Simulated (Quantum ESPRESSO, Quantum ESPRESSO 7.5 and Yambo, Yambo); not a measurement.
## KCl (Sylvite): a self-consistent loop beyond G0W0, cycle by cycle

Aim: iterate the self-energy on KCl (Sylvite) and follow the gap from cycle to cycle.

Main program and level: Quantum ESPRESSO 7.5 and Yambo 5.3.0; PBE and many-body steps on it, plane waves.

Report form: the programs' logs are mostly left out.

## Step 1: The starting structure

Symmetry: Fm-3m, No. 225, cubic system. Conventional cell: a = 6.293 Å, b = 6.293 Å, c = 6.293 Å, α = 90.00°, β = 90.00°, γ = 90.00°. Nearest to K lie 6 Cl at 3.15 Å. Nearest to Cl lie 6 K at 3.15 Å. Farther neighbours and most contacts between anions are not listed.

The cell and positions come from the Crystallography Open Database and are kept as given unless a step says otherwise.

## Step 2: Empty states on the mesh, 4×4×4 mesh, 99 bands

This step: Quantum ESPRESSO 7.5; DFT, PBE, plane waves, norm-conserving pseudopotentials.

The sums over transitions need many empty states on a uniform mesh; this step solves for them.

pw.in reads:

```
&control
  calculation = 'nscf'
  prefix = 'x'
  outdir = 'o'
  pseudo_dir = 'pseudo'
/
&system
  ibrav = 0
  nat = 2
  ntyp = 2
  ecutwfc = 66.0
  nbnd = 99
  force_symmorphic = .true.
/
&electrons
  conv_thr = 1e-9
  electron_maxstep = 80
  diago_full_acc = .true.
  diago_thr_init = 5e-6
/
ATOMIC_SPECIES
  K 39.098 K.upf
  Cl 35.45 Cl.upf
CELL_PARAMETERS angstrom
  -0.0000000000 3.1464700000 3.1464700000
  3.1464700000 0.0000000000 3.1464700000
  3.1464700000 3.1464700000 -0.0000000000
ATOMIC_POSITIONS crystal
  K 0.0000000000 0.0000000000 0.0000000000
  Cl 0.5000000000 0.5000000000 0.5000000000
K_POINTS automatic
  4 4 4 0 0 0
```

The run is started by

```console
OMP_NUM_THREADS=1 mpirun -n 4 pw.x -nk 4 -in pw.in > pw.out
```

The job ended after 7 s (4 MPI ranks of Arm Neoverse V1, shared host; peak memory 0.33 GiB).

Numbers from this step:

* gap: 5.190 eV
* k of the valence top: 0, 0, 0
* k of the conduction bottom: 0, 0, 0
* least direct gap: 5.190 eV
* k points computed: 8
* lowest point of the top converged band, above the valence top: 69.7610 eV

On this mesh the gap is 5.190 eV.

The density comes from a self-consistent run that is not shown.

## Step 3: Conversion and set-up

This step: Yambo 5.3.0; conversion and set-up on PBE, plane waves, norm-conserving pseudopotentials.

The states are converted to the many-body program's format and the q mesh is built.

The run is started by

```console
(cd o/x.save; p2y > p2y.log; mv SAVE ../..); yambo > setup.log
```

## Step 4: G0W0

G0W0 replaces the xc potential by the self-energy, built once from these orbitals. Only a window of levels is corrected, while the sums run over the empty bands that the input names.

This step: G0W0 on PBE, plane waves, norm-conserving pseudopotentials.

gw1.in reads:

```
HF_and_locXC
gw0
dyson
ppa
em1d
rim_cut
RandQpts= 1000000
RandGvec= 1 RL
EXXRLvcs= 66 Ry
VXCRLvcs= 264 Ry
Chimod= "HARTREE"
% BndsRnXp
 1 | 99 |
%
NGsBlkXp= 9 Ry
% LongDrXp
 1 | 1 | 1 |
%
% GbndRnge
 1 | 99 |
%
DysSolver= "n"
ExtendOut
PPAPntXp= 27.21138 eV
% QPkrange
 1 | 1 | 7 | 10 |
%
```

The run is started by

```console
OMP_NUM_THREADS=1 mpirun -n 4 yambo -F gw1.in -J gw1 -C gw1 > gw1.log
```

Numbers from this step:

```
G0W0 gap on the points computed              : 7.996 eV
starting gap on the mesh                     : 5.190 eV
k of the valence top                         : 0, 0, 0
k of the conduction bottom                   : 0, 0, 0
least direct G0W0 gap on the computed points : 7.996 eV
Z at the valence top                         : 0.8182
Z at the conduction bottom                   : 0.8798
```

The gap on the mesh goes from 5.19 eV to 8.00 eV, a correction of +2.81 eV.

## Step 5: evGW0, cycle 1

This step: evGW0 on PBE, plane waves, norm-conserving pseudopotentials.

gw3.in, as its differences from gw1.in of step 4:

```diff
@@ -25,3 +25,4 @@
 % QPkrange
- 1 | 1 | 7 | 10 |
+ 1 | 8 | 3 | 12 |
 %
+GfnQPdb= "E < ./gw2/ndb.QP"
```

The run is started by

```console
OMP_NUM_THREADS=1 mpirun -n 4 yambo -F gw3.in -J gw3,gw1_W -C gw3 > gw3.log
```

This step gave:

* quasiparticle gap on the mesh: 8.209 eV
* gap of the density functional on the mesh: 5.190 eV
* k of the valence top: 0, 0, 0
* k of the conduction bottom: 0, 0, 0
* least direct quasiparticle gap on the computed points: 8.209 eV
* Z at the valence top: 0.8269
* Z at the conduction bottom: 0.9029

Against G0W0 in Yambo (4×4×4 mesh, 99 bands, screening to 122.5 eV, Godby-Needs plasmon pole), the gap moves by +0.213 eV.

The program's own table gives 8.482 eV, which is too large where the input levels are shifted: this version takes Σc at the unshifted level E₀, yet steps from the shifted one. The value above is the Newton step from E₀, E₀ + Z(Σc + Σx − Vxc), rebuilt from the printed columns.

## Step 6: evGW0, cycle 2

The corrected levels of the last cycle go back in.

gw4.in, as its differences from gw3.in of step 5:

```diff
@@ -27,2 +27,2 @@
 %
-GfnQPdb= "E < ./gw2/ndb.QP"
+GfnQPdb= "E < ./gw3_fix/ndb.QP"
```

The run is started by

```console
OMP_NUM_THREADS=1 mpirun -n 4 yambo -F gw4.in -J gw4,gw1_W -C gw4 > gw4.log
```

This step gave:

* quasiparticle gap on the mesh: 8.227 eV
* gap of the density functional on the mesh: 5.190 eV
* k of the valence top: 0, 0, 0
* k of the conduction bottom: 0, 0, 0
* least direct quasiparticle gap on the computed points: 8.227 eV

Against the cycle before, the gap moves by +0.017 eV.

The program's own table gives 8.514 eV, which is too large where the input levels are shifted: this version takes Σc at the unshifted level E₀, yet steps from the shifted one. The value above is the Newton step from E₀, E₀ + Z(Σc + Σx − Vxc), rebuilt from the printed columns.

## Step 7: evGW0, cycle 3

gw5.in, as its differences from gw4.in of step 6:

```diff
@@ -27,2 +27,2 @@
 %
-GfnQPdb= "E < ./gw3_fix/ndb.QP"
+GfnQPdb= "E < ./gw4_fix/ndb.QP"
```

The run is started by

```console
OMP_NUM_THREADS=1 mpirun -n 4 yambo -F gw5.in -J gw5,gw1_W -C gw5 > gw5.log
```

Numbers from this step:

```
quasiparticle gap on the mesh                         : 8.228 eV
gap of the density functional on the mesh             : 5.190 eV
k of the valence top                                  : 0, 0, 0
k of the conduction bottom                            : 0, 0, 0
least direct quasiparticle gap on the computed points : 8.228 eV
```

Against the cycle before, the gap moves by +0.001 eV.

The program's own table gives 8.517 eV, which is too large where the input levels are shifted: this version takes Σc at the unshifted level E₀, yet steps from the shifted one. The value above is the Newton step from E₀, E₀ + Z(Σc + Σx − Vxc), rebuilt from the printed columns.

## Step 8: evGW, cycle 1

This step: evGW on PBE, plane waves, norm-conserving pseudopotentials.

gw6.in, as its differences from gw5.in of step 7:

```diff
@@ -27,2 +27,3 @@
 %
-GfnQPdb= "E < ./gw4_fix/ndb.QP"
+GfnQPdb= "E < ./gw2/ndb.QP"
+XfnQPdb= "E < ./gw2/ndb.QP"
```

The run is started by

```console
OMP_NUM_THREADS=1 mpirun -n 4 yambo -F gw6.in -J gw6 -C gw6 > gw6.log
```

Numbers from this step:

```yaml
quasiparticle_gap_on_the_mesh: 8.870 eV
gap_of_the_density_functional_on_the_mesh: 5.190 eV
k_of_the_valence_top: 0, 0, 0
k_of_the_conduction_bottom: 0, 0, 0
least_direct_quasiparticle_gap_on_the_computed_points: 8.870 eV
```

Against G0W0 in Yambo (4×4×4 mesh, 99 bands, screening to 122.5 eV, Godby-Needs plasmon pole), the gap moves by +0.874 eV.

The program's own table gives 9.085 eV, which is too large where the input levels are shifted: this version takes Σc at the unshifted level E₀, yet steps from the shifted one. The value above is the Newton step from E₀, E₀ + Z(Σc + Σx − Vxc), rebuilt from the printed columns.

## Step 9: evGW, cycle 2

gw7.in, as its differences from gw6.in of step 8:

```diff
@@ -27,3 +27,3 @@
 %
-GfnQPdb= "E < ./gw2/ndb.QP"
-XfnQPdb= "E < ./gw2/ndb.QP"
+GfnQPdb= "E < ./gw6_fix/ndb.QP"
+XfnQPdb= "E < ./gw6_fix/ndb.QP"
```

The run is started by

```console
OMP_NUM_THREADS=1 mpirun -n 4 yambo -F gw7.in -J gw7 -C gw7 > gw7.log
```

Numbers from this step:

```
quasiparticle gap on the mesh                         : 9.072 eV
gap of the density functional on the mesh             : 5.190 eV
k of the valence top                                  : 0, 0, 0
k of the conduction bottom                            : 0, 0, 0
least direct quasiparticle gap on the computed points : 9.072 eV
```

Against the cycle before, the gap moves by +0.202 eV.

The program's own table gives 9.325 eV, which is too large where the input levels are shifted: this version takes Σc at the unshifted level E₀, yet steps from the shifted one. The value above is the Newton step from E₀, E₀ + Z(Σc + Σx − Vxc), rebuilt from the printed columns.

## Step 10: evGW, cycle 3

gw8.in, as its differences from gw7.in of step 9:

```diff
@@ -27,3 +27,3 @@
 %
-GfnQPdb= "E < ./gw6_fix/ndb.QP"
-XfnQPdb= "E < ./gw6_fix/ndb.QP"
+GfnQPdb= "E < ./gw7_fix/ndb.QP"
+XfnQPdb= "E < ./gw7_fix/ndb.QP"
```

The run is started by

```console
OMP_NUM_THREADS=1 mpirun -n 4 yambo -F gw8.in -J gw8 -C gw8 > gw8.log
```

This step gave:

```yaml
quasiparticle_gap_on_the_mesh: 9.114 eV
gap_of_the_density_functional_on_the_mesh: 5.190 eV
k_of_the_valence_top: 0, 0, 0
k_of_the_conduction_bottom: 0, 0, 0
least_direct_quasiparticle_gap_on_the_computed_points: 9.114 eV
```

Against the cycle before, the gap moves by +0.041 eV.

The program's own table gives 9.374 eV, which is too large where the input levels are shifted: this version takes Σc at the unshifted level E₀, yet steps from the shifted one. The value above is the Newton step from E₀, E₀ + Z(Σc + Σx − Vxc), rebuilt from the printed columns.

## Step 11: evGW, cycle 4

gw9.in, as its differences from gw8.in of step 10:

```diff
@@ -27,3 +27,3 @@
 %
-GfnQPdb= "E < ./gw7_fix/ndb.QP"
-XfnQPdb= "E < ./gw7_fix/ndb.QP"
+GfnQPdb= "E < ./gw8_fix/ndb.QP"
+XfnQPdb= "E < ./gw8_fix/ndb.QP"
```

The run is started by

```console
OMP_NUM_THREADS=1 mpirun -n 4 yambo -F gw9.in -J gw9 -C gw9 > gw9.log
```

Numbers from this step:

```
quasiparticle gap on the mesh                         : 9.122 eV
gap of the density functional on the mesh             : 5.190 eV
k of the valence top                                  : 0, 0, 0
k of the conduction bottom                            : 0, 0, 0
least direct quasiparticle gap on the computed points : 9.122 eV
```

Against the cycle before, the gap moves by +0.008 eV.

The program's own table gives 9.384 eV, which is too large where the input levels are shifted: this version takes Σc at the unshifted level E₀, yet steps from the shifted one. The value above is the Newton step from E₀, E₀ + Z(Σc + Σx − Vxc), rebuilt from the printed columns.

## Step 12: Side by side

```
           run   mesh  bands  screening cutoff (eV)  DFT gap (eV)  gap on the mesh (eV)  direct (eV)
          G0W0  4×4×4     99                  122.5         5.190                 7.996        7.996
evGW0, cycle 1  4×4×4     99                  122.5         5.190                 8.209        8.209
evGW0, cycle 2  4×4×4     99                  122.5         5.190                 8.227        8.227
evGW0, cycle 3  4×4×4     99                  122.5         5.190                 8.228        8.228
 evGW, cycle 1  4×4×4     99                  122.5         5.190                 8.870        8.870
 evGW, cycle 2  4×4×4     99                  122.5         5.190                 9.072        9.072
 evGW, cycle 3  4×4×4     99                  122.5         5.190                 9.114        9.114
 evGW, cycle 4  4×4×4     99                  122.5         5.190                 9.122        9.122
```

## Step 13: What came out

```
G0W0           : 7.996 eV
evGW0, cycle 1 : 8.209 eV
evGW0, cycle 2 : 8.227 eV
evGW0, cycle 3 : 8.228 eV
evGW, cycle 1  : 8.870 eV
evGW, cycle 2  : 9.072 eV
evGW, cycle 3  : 9.114 eV
evGW, cycle 4  : 9.122 eV
known limits   : not at the basis limit
```

**Reading.** evGW0 ends at 8.23 eV, +0.23 eV from G0W0, after 3 cycles; the last moved the gap by 0.001 eV. evGW ends at 9.12 eV, +1.13 eV from G0W0, after 4 cycles; the last moved the gap by 0.008 eV. Bands and cutoff are finite, so the gap is not at the basis limit. The miss can reach some tenths of an eV and take either sign; the mesh is an error of its own.

[Paths, hosts, dates, memory and timing lines, banners, echoed tables and standing remarks are left out of the program output.]

[Logs are printed without paths, hosts, clocks, repeated set-up lines and the standing remarks that a program may print on its own settings, such as how far it seeks lower states.]

[Runs of the session that timed out or met a known fault of the program may be left out.]

[Hosts, paths, dates, database ids (printed as entryN), source tags and the programs' standing remarks are cut or masked in the printed files.]
